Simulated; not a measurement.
# GaSb (F-43m): a volume series of phonon spectra, part 3 of 4

Aim: how the vibrations of GaSb shift with volume, and the expansion that follows.

DFT PBEsol, scalar-relativistic, plane waves, PAW; PAW set soft_1.

So far, highest frequency (cm⁻¹): step 5 (phonons, V/V0 1) 224.

The database entry behind the starting cell differs from later determinations by our own check (about 0.4 % long), so it need not match the best structure at ambient conditions.

**7. Lattice dynamics at this volume, V/V0 1.015**

Phonons at this volume give one point of F(V, T); meshes stay fixed along the series.

input.yaml

```yaml
crystal:
  lattice:
    - [0.0, 3.0709713931, 3.0709713931]
    - [3.0709713931, 0.0, 3.0709713931]
    - [3.0709713931, 3.0709713931, 0.0]
  atoms:
    - { symbol: Ga, position: [0.0, 0.0, 0.0] }
    - { symbol: Sb, position: [0.25, 0.25, 0.25] }
kpoints:
  mp_grid: { grid: [12, 12, 12] }
hamiltonian:
  xc: pbesol
  pseudopotentials: { kind: paw, paw: { folder: soft_1 }, xc_functional: pbe }
scf:
  occupations: { method: methfessel_paxton, width: 0.2 }
  lower_state_search: "off"
output:
  eigenvalues: true
phonons:
  method: dfpt
  qmesh: [4, 4, 4]
  temperatures: { t_max: 1000, t_step: 50 }
  qpath:
    path:
      - [[0.0, 0.0, 0.0], [-0.5, -0.5, 0.0], [-0.375, -0.375, 0.25]]
      - [[-0.375, 0.0, 0.375], [0.0, 0.0, 0.0], [0.0, 0.0, 0.5], [-0.5, -0.25, 0.25], [-0.5, -0.5, 0.0]]
    npoints: 10
```

Command:

```bash
$ dft run input.yaml --threads 8 --pin off --max-ram 16384MiB --backend cpu --events-out ev --progress --plain --runs-dir out
```

Numbers of over 12 decimals in the logs are rounded to 6 here.

Output:

```text
[...]
Crystal: 2 atoms, lattice volume = 57.924 Å³
Basis set: ecut = 420 eV, 1139 PW (Γ), exchange–correlation on 60×60×60 points (8 copies of the dense FFT grid, shifted against one another)
Bands: 18, of which v1, the nominal top of the filled ones, is band 14 counted from 1 (13 counted from 0)
Symmetry: 24 space group operations
k-points: 72 of 1728 (time reversal used)
[...]
k-point 71: bands = [... 10 lower, -1.4558, 0.9000, 4.2092, 4.4289, 11.1457, 11.7728, 11.8719, 12.2352]
[...]
ASR residual: 1.696e-4 → 0.000e0 eV/Å²; symmetrization residual: 6.882e-8 eV/Å²
  ASR residual per site (eV/Å²): 1.70e-4 6.39e-5
  Γ frequencies (cm⁻¹): 0.00 0.00 0.00 213.89 213.89 213.89
--- Phonons (arbitrary-q DFPT): 8 irreducible q on the 4×4×4 mesh ---
[...]
interpolated dispersion: 62 rows × 6 modes
[...]
[key lines of the parts left out:]
SCF converged after 9 iterations
Free energy (F): -10151.614556 eV
Fermi energy:    7.567081 eV
```

The job ended after 3.2 min (8 threads of Arm Neoverse V2, shared host; peak memory 4.1 GiB).

No LO-TO term. The phonon branches at the labelled points (cm⁻¹):

| point | branch 1 | branch 2 | branch 3 | branch 4 | branch 5 | branch 6 |
| --- | --- | --- | --- | --- | --- | --- |
| Γ | 0 | 0 | 0 | 214 | 214 | 214 |
| halfway | 49 | 49 | 97 | 202 | 202 | 218 |
| X | 53 | 53 | 153 | 199 | 199 | 200 |
| halfway | 56 | 61 | 148 | 191 | 199 | 203 |
| U | 59 | 72 | 138 | 180 | 199 | 206 |
| jump to K | 59 | 72 | 138 | 180 | 199 | 206 |
| halfway | 43 | 65 | 98 | 202 | 208 | 211 |
| Γ | 0 | 0 | 0 | 214 | 214 | 214 |
| halfway | 37 | 37 | 96 | 210 | 210 | 214 |
| L | 43 | 43 | 148 | 192 | 208 | 208 |
| halfway | 57 | 69 | 133 | 180 | 203 | 207 |
| W | 72 | 76 | 134 | 174 | 200 | 204 |
| halfway | 62 | 64 | 144 | 186 | 201 | 202 |
| X | 53 | 53 | 153 | 199 | 199 | 200 |

The phonon branches as a text plot (rows in cm⁻¹):

```
    215 |*********           *****************
    206 |   ****  *** ************           *******************
    196 |       *************  *               ***       ********
    187 |              **    **                   ****        *
    178 |                ****                         ********
    169 |
    160 |
    151 |           ****                         **           ***
    142 |         **    ***                    **  **       **
    132 |        *         *                         *******
    123 |                   ***               *
    114 |       *              *             *
    105 |
     96 |      *                *           *
     87 |                        *
     78 |    **            ****            *            ****
     68 |               ***    ** **                  ********
     59 |   *          ******             *         ****      **
     50 |      ********      *** *  *              ***         **
     41 |  * **                 * **     *  ********
     32 |   *                    ***       *
     23 | **                        **  * *
     14 | *                          *   *
      5 |*                            ***
         Γ           X  U|K            Γ         L        W     X
```

No mode is imaginary beyond numerical noise at the solved wavevectors. The highest zone-centre mode (no LO–TO term) moved by -2.0 % for a volume change of +1.5 %.

**8. Single point at a scaled cell, V/V0 0.985**

Symmetry fixes every atom, so a single point at the scaled cell gives the energy and pressure of this member.

The cell differs from the one that the last finished run ended in (a 4.343 → 4.300 Å, b 4.343 → 4.300 Å, c 4.343 → 4.300 Å).

input.yaml, the sections that differ from step 7:

```yaml
crystal:
  lattice:
    - [0.0, 3.0404124366, 3.0404124366]
    - [3.0404124366, 0.0, 3.0404124366]
    - [3.0404124366, 3.0404124366, 0.0]
  atoms:
    - { symbol: Ga, position: [0.0, 0.0, 0.0] }
    - { symbol: Sb, position: [0.25, 0.25, 0.25] }
output:
  forces: true
  stress: true
  eigenvalues: true
# kpoints, hamiltonian, scf: as in step 7
# phonons: removed
```

Output:

```text
[...]
Crystal: 2 atoms, lattice volume = 56.212 Å³
Basis set: ecut = 420 eV, 1067 PW (Γ), exchange–correlation on 60×60×60 points (8 copies of the dense FFT grid, shifted against one another)
Bands: 18, of which v1, the nominal top of the filled ones, is band 14 counted from 1 (13 counted from 0)
Symmetry: 24 space group operations
[...]
k-points: 72 of 1728 (time reversal used)
[...]
--- Band table (eV; the first three rows and the last of 72) ---
  k-point 0: bands = [... 10 lower, -3.7138, 7.9180, 7.9180, 7.9180, 8.0309, 10.6837, 10.6837, 10.6837]
  k-point 1: bands = [... 10 lower, -3.6405, 6.6202, 7.7902, 7.7902, 8.8633, 10.8583, 10.8583, 10.9449]
  k-point 2: bands = [... 10 lower, -3.4249, 5.1930, 7.5030, 7.5030, 8.9482, 11.2391, 11.2391, 11.8808]
  k-point 71: bands = [... 10 lower, -1.1447, 1.1667, 4.4636, 4.6874, 11.6498, 12.1786, 12.3377, 12.6258]
[key lines of the parts left out:]
SCF converged after 9 iterations
Free energy (F): -10151.614447 eV
Fermi energy:    7.975811 eV
P = ⅓ Tr σ = 0.8024 GPa (8.024 kbar)
```

It took 1.3 s on 8 threads; peak memory 0.45 GiB.

The run ends at a pressure of 0.80 GPa.

**9. Lattice dynamics at this volume, V/V0 0.985**

The same q-mesh and k-mesh are kept at every volume, so that much of their error can cancel in the differences.

input.yaml: that of step 8 with these lines changed.

```diff
@@ -17,4 +17,11 @@
 output:
-  forces: true
-  stress: true
   eigenvalues: true
+phonons:
+  method: dfpt
+  qmesh: [4, 4, 4]
+  temperatures: { t_max: 1000, t_step: 50 }
+  qpath:
+    path:
+      - [[0.0, 0.0, 0.0], [-0.5, -0.5, 0.0], [-0.375, -0.375, 0.25]]
+      - [[-0.375, 0.0, 0.375], [0.0, 0.0, 0.0], [0.0, 0.0, 0.5], [-0.5, -0.25, 0.25], [-0.5, -0.5, 0.0]]
+    npoints: 10
```

Output:

```text
[...]
Crystal: 2 atoms, lattice volume = 56.212 Å³
Basis set: ecut = 420 eV, 1067 PW (Γ), exchange–correlation on 60×60×60 points (8 copies of the dense FFT grid, shifted against one another)
Bands: 18, of which v1, the nominal top of the filled ones, is band 14 counted from 1 (13 counted from 0)
Symmetry: 24 space group operations
k-points: 72 of 1728 (time reversal used)
[...]
optical modes at Γ + LO–TO along q̂ = [0.0000, 1.0000, 0.0000]:
      ω (cm⁻¹)  modes    IR ((D/Å)²/amu)
        222.76      2             2.9404
        229.07      1             1.4702
  optical modes at Γ + LO–TO along q̂ = [0.0000, 0.0000, 1.0000]:
      ω (cm⁻¹)  modes    IR ((D/Å)²/amu)
        222.76      2             2.9404
        229.07      1             1.4702
--- Phonons (arbitrary-q DFPT): 8 irreducible q on the 4×4×4 mesh ---
[...]
interpolated dispersion: 63 rows × 6 modes
[...]
[key lines of the parts left out:]
SCF converged after 13 iterations
Free energy (F): -10151.614447 eV
Fermi energy:    7.975813 eV
```

It took 3.6 min on 8 threads; peak memory 4 GiB; 27 min of CPU time.

No mode is imaginary beyond numerical noise at the solved wavevectors. The highest zone-centre mode (no LO–TO term) moved by +2.1 % for a volume change of -1.5 %.

**10. Single point at a scaled cell, V/V0 1.03**

Symmetry fixes every atom, so a single point at the scaled cell gives the energy and pressure of this member.

The cell differs from the one that the last finished run ended in (a 4.300 → 4.364 Å, b 4.300 → 4.364 Å, c 4.300 → 4.364 Å).

input.yaml, the sections that differ from step 9:

```yaml
crystal:
  lattice:
    - [0.0, 3.086025415, 3.086025415]
    - [3.086025415, 0.0, 3.086025415]
    - [3.086025415, 3.086025415, 0.0]
  atoms:
    - { symbol: Ga, position: [0.0, 0.0, 0.0] }
    - { symbol: Sb, position: [0.25, 0.25, 0.25] }
output:
  forces: true
  stress: true
  eigenvalues: true
# kpoints, hamiltonian, scf: as in step 9
# phonons: removed
```

Output:

```text
[...]
Crystal: 2 atoms, lattice volume = 58.780 Å³
Basis set: ecut = 420 eV, 1139 PW (Γ), exchange–correlation on 60×60×60 points (8 copies of the dense FFT grid, shifted against one another)
Bands: 18, of which v1, the nominal top of the filled ones, is band 14 counted from 1 (13 counted from 0)
Symmetry: 24 space group operations
[...]
k-points: 72 of 1728 (time reversal used)
[...]
--- Band table (eV; the first three rows and the last of 72) ---
  k-point 0: bands = [... 10 lower, -3.9866, 7.1351, 7.3364, 7.3364, 7.3364, 10.1125, 10.1125, 10.1125]
  k-point 1: bands = [... 10 lower, -3.9173, 5.9590, 7.2186, 7.2186, 8.0988, 10.2759, 10.2759, 10.3332]
  k-point 2: bands = [... 10 lower, -3.7137, 4.6132, 6.9508, 6.9508, 8.2308, 10.6371, 10.6371, 11.1693]
  k-point 71: bands = [... 10 lower, -1.6049, 0.7723, 4.0875, 4.3053, 10.9035, 11.5784, 11.6485, 12.0480]
[key lines of the parts left out:]
SCF converged after 7 iterations
Free energy (F): -10151.608774 eV
Fermi energy:    7.380616 eV
P = ⅓ Tr σ = -1.4195 GPa (-14.195 kbar)
```

Run time: 1.1 s. Hardware: 8 threads; peak memory 0.45 GiB.

The run ends at a pressure of -1.42 GPa.

**11. Lattice dynamics at this volume, V/V0 1.03**

Phonons at this volume give one point of F(V, T); meshes stay fixed along the series.

input.yaml: that of step 10 with these lines changed.

```diff
@@ -17,4 +17,11 @@
 output:
-  forces: true
-  stress: true
   eigenvalues: true
+phonons:
+  method: dfpt
+  qmesh: [4, 4, 4]
+  temperatures: { t_max: 1000, t_step: 50 }
+  qpath:
+    path:
+      - [[0.0, 0.0, 0.0], [-0.5, -0.5, 0.0], [-0.375, -0.375, 0.25]]
+      - [[-0.375, 0.0, 0.375], [0.0, 0.0, 0.0], [0.0, 0.0, 0.5], [-0.5, -0.25, 0.25], [-0.5, -0.5, 0.0]]
+    npoints: 10
```

Output:

```text
[...]
Crystal: 2 atoms, lattice volume = 58.780 Å³
Basis set: ecut = 420 eV, 1139 PW (Γ), exchange–correlation on 60×60×60 points (8 copies of the dense FFT grid, shifted against one another)
Bands: 18, of which v1, the nominal top of the filled ones, is band 14 counted from 1 (13 counted from 0)
Symmetry: 24 space group operations
k-points: 72 of 1728 (time reversal used)
[...]
k-point 71: bands = [... 10 lower, -1.6048, 0.7724, 4.0876, 4.3054, 10.9035, 11.5785, 11.6486, 12.0481]
[...]
ASR residual: 2.447e-4 → 0.000e0 eV/Å²; symmetrization residual: 3.332e-7 eV/Å²
  ASR residual per site (eV/Å²): 2.45e-4 5.95e-5
  Γ frequencies (cm⁻¹): 0.00 0.00 0.00 209.93 209.93 209.93
--- Phonons (arbitrary-q DFPT): 8 irreducible q on the 4×4×4 mesh ---
[...]
interpolated dispersion: 62 rows × 6 modes
[...]
[key lines of the parts left out:]
SCF converged after 9 iterations
Free energy (F): -10151.608774 eV
Fermi energy:    7.380680 eV
```

Wall time 3.4 min (8 threads); peak memory 4.2 GiB.

No mode is imaginary beyond numerical noise at the solved wavevectors. The highest zone-centre mode (no LO–TO term) moved by -3.8 % for a volume change of +3.0 %.

**12. A cell at another volume, V/V0 0.97**

Symmetry fixes every atom, so a single point at the scaled cell gives the energy and pressure of this member.

The cell differs from the one that the last finished run ended in (a 4.364 → 4.278 Å, b 4.364 → 4.278 Å, c 4.364 → 4.278 Å).

input.yaml, the sections that differ from step 11:

```yaml
crystal:
  lattice:
    - [0.0, 3.0248998583, 3.0248998583]
    - [3.0248998583, 0.0, 3.0248998583]
    - [3.0248998583, 3.0248998583, 0.0]
  atoms:
    - { symbol: Ga, position: [0.0, 0.0, 0.0] }
    - { symbol: Sb, position: [0.25, 0.25, 0.25] }
output:
  forces: true
  stress: true
  eigenvalues: true
# kpoints, hamiltonian, scf: as in step 11
# phonons: removed
```

Output:

```text
[...]
Crystal: 2 atoms, lattice volume = 55.356 Å³
Basis set: ecut = 420 eV, 1067 PW (Γ), exchange–correlation on 60×60×60 points (8 copies of the dense FFT grid, shifted against one another)
Bands: 18, of which v1, the nominal top of the filled ones, is band 14 counted from 1 (13 counted from 0)
Symmetry: 24 space group operations
[...]
k-points: 72 of 1728 (time reversal used)
[...]
--- Band table (eV; the first three rows and the last of 72) ---
  k-point 0: bands = [... 10 lower, -3.6178, 8.1244, 8.1244, 8.1244, 8.3478, 10.8856, 10.8856, 10.8856]
  k-point 1: bands = [... 10 lower, -3.5431, 6.8492, 7.9930, 7.9930, 9.1377, 11.0642, 11.0642, 11.1626]
  k-point 2: bands = [... 10 lower, -3.3233, 5.3956, 7.6987, 7.6987, 9.2023, 11.4519, 11.4519, 12.1348]
  k-point 71: bands = [... 10 lower, -0.9822, 1.3063, 4.5967, 4.8225, 11.9122, 12.3908, 12.5808, 12.8299]
[key lines of the parts left out:]
SCF converged after 7 iterations
Free energy (F): -10151.607846 eV
Fermi energy:    8.189516 eV
P = ⅓ Tr σ = 1.6810 GPa (16.810 kbar)
```

Run time: 1.1 s. Hardware: 8 threads; peak memory 0.45 GiB.

The run ends at a pressure of 1.68 GPa.

**13. Lattice dynamics at this volume, V/V0 0.97**

Phonons at this volume give one point of F(V, T); meshes stay fixed along the series.

input.yaml: that of step 12 with these lines changed.

```diff
@@ -17,4 +17,11 @@
 output:
-  forces: true
-  stress: true
   eigenvalues: true
+phonons:
+  method: dfpt
+  qmesh: [4, 4, 4]
+  temperatures: { t_max: 1000, t_step: 50 }
+  qpath:
+    path:
+      - [[0.0, 0.0, 0.0], [-0.5, -0.5, 0.0], [-0.375, -0.375, 0.25]]
+      - [[-0.375, 0.0, 0.375], [0.0, 0.0, 0.0], [0.0, 0.0, 0.5], [-0.5, -0.25, 0.25], [-0.5, -0.5, 0.0]]
+    npoints: 10
```

Output:

```text
[...]
Crystal: 2 atoms, lattice volume = 55.356 Å³
Basis set: ecut = 420 eV, 1067 PW (Γ), exchange–correlation on 60×60×60 points (8 copies of the dense FFT grid, shifted against one another)
Bands: 18, of which v1, the nominal top of the filled ones, is band 14 counted from 1 (13 counted from 0)
Symmetry: 24 space group operations
k-points: 72 of 1728 (time reversal used)
[...]
optical modes at Γ + LO–TO along q̂ = [0.0000, 1.0000, 0.0000]:
      ω (cm⁻¹)  modes    IR ((D/Å)²/amu)
        227.33      2             2.7917
        233.71      1             1.3958
  optical modes at Γ + LO–TO along q̂ = [0.0000, 0.0000, 1.0000]:
      ω (cm⁻¹)  modes    IR ((D/Å)²/amu)
        227.33      2             2.7917
        233.71      1             1.3958
--- Phonons (arbitrary-q DFPT): 8 irreducible q on the 4×4×4 mesh ---
[...]
interpolated dispersion: 63 rows × 6 modes
[...]
[key lines of the parts left out:]
SCF converged after 10 iterations
Free energy (F): -10151.607846 eV
Fermi energy:    8.189586 eV
```

Run time: 3.6 min. Hardware: 8 threads; peak memory 4 GiB; 27 min of CPU time.

LO-TO term included. The phonon branches at the labelled points (cm⁻¹):

```csv
point,branch 1,branch 2,branch 3,branch 4,branch 5,branch 6
Γ,0,0,0,227,227,234
halfway,48,48,103,216,216,229
X,48,48,162,210,215,215
halfway,51,58,157,202,215,218
U,55,72,147,190,214,222
jump to K,55,72,147,190,214,222
halfway,42,65,103,215,221,225
Γ,0,0,0,227,227,234
halfway,36,36,101,224,224,226
L,39,39,154,205,223,223
halfway,55,69,140,193,218,222
W,72,75,143,184,216,219
halfway,59,61,153,197,217,217
X,48,48,162,210,215,215
```

The phonon branches as a text plot (rows in cm⁻¹):

```
    229 |********           *****************
    219 |   **** *****************          *********************
    210 |       *******        *               ***             **
    200 |              **    **                   ****        *
    190 |                ****                         ***   **
    180 |                                                ***
    171 |
    161 |           ****                                       **
    151 |         **    ***                     *****       ***
    141 |                  *                   *     *******
    132 |        *          *                 *
    122 |       *            **              *
    112 |                      *
    102 |      *                *           *
     93 |                        *
     83 |    **                            *
     73 |                *******  **                  *******
     63 |   *           *       *         *          * **   **
     54 |       ****  *********  *  *               ***       **
     44 |  * ***    ***        ** **     *    *******           *
     34 |   *                    *         ***
     24 | **                      ****  * *
     15 | *                          *   *
      5 |*                            ***
         Γ           X  U|K            Γ         L        W     X
```

No mode is imaginary beyond numerical noise at the solved wavevectors. The highest zone-centre mode (no LO–TO term) moved by +4.2 % for a volume change of -3.0 %.

**14. Single point at a scaled cell, V/V0 1.05**

Symmetry fixes every atom, so a single point at the scaled cell gives the energy and pressure of this member.

The cell differs from the one that the last finished run ended in (a 4.278 → 4.392 Å, b 4.278 → 4.392 Å, c 4.278 → 4.392 Å).

input.yaml, the sections that differ from step 13:

```yaml
crystal:
  lattice:
    - [0.0, 3.1058717831, 3.1058717831]
    - [3.1058717831, 0.0, 3.1058717831]
    - [3.1058717831, 3.1058717831, 0.0]
  atoms:
    - { symbol: Ga, position: [0.0, 0.0, 0.0] }
    - { symbol: Sb, position: [0.25, 0.25, 0.25] }
output:
  forces: true
  stress: true
  eigenvalues: true
  write_density: true
  write_potential: true
  elf: true
  volumetric_format: npy
# kpoints, hamiltonian, scf: as in step 13
# phonons: removed
```

Output:

```text
[...]
Crystal: 2 atoms, lattice volume = 59.921 Å³
Basis set: ecut = 420 eV, 1211 PW (Γ), exchange–correlation on 60×60×60 points (8 copies of the dense FFT grid, shifted against one another)
Bands: 18, of which v1, the nominal top of the filled ones, is band 14 counted from 1 (13 counted from 0)
Symmetry: 24 space group operations
[...]
k-points: 72 of 1728 (time reversal used)
[...]
--- Band table (eV; the first three rows and the last of 72) ---
  k-point 0: bands = [... 10 lower, -4.1010, 6.7618, 7.0947, 7.0947, 7.0947, 9.8740, 9.8740, 9.8740]
  k-point 1: bands = [... 10 lower, -4.0334, 5.6765, 6.9809, 6.9809, 7.7860, 10.0329, 10.0329, 10.0796]
  k-point 2: bands = [... 10 lower, -3.8347, 4.3679, 6.7211, 6.7211, 7.9326, 10.3859, 10.3859, 10.8755]
  k-point 71: bands = [... 10 lower, -1.7971, 0.6079, 3.9308, 4.1460, 10.5903, 11.3277, 11.3601, 11.8067]
[key lines of the parts left out:]
SCF converged after 7 iterations
Free energy (F): -10151.595672 eV
Fermi energy:    7.142692 eV
P = ⅓ Tr σ = -2.2424 GPa (-22.424 kbar)
```

It took 1.4 s on 8 threads; peak memory 0.47 GiB.

The run ends at a pressure of -2.24 GPa.

(Part 3 of 4 ends here.)

[Logs are printed without paths, hosts, clocks, repeated set-up lines and the standing remarks that a program may print on its own settings, such as how far it seeks lower states.]

[Hosts, paths, dates, database ids (printed as entryN), source tags and the programs' standing remarks are cut or masked in the printed files.]

[A step with changed settings may run another functional than the one named; its input shows which.]

[Pressures of single members of a volume series are the stress at the run's cutoff; with an incomplete basis they can lie off −dE/dV of the same runs, and they are not shown converged.]
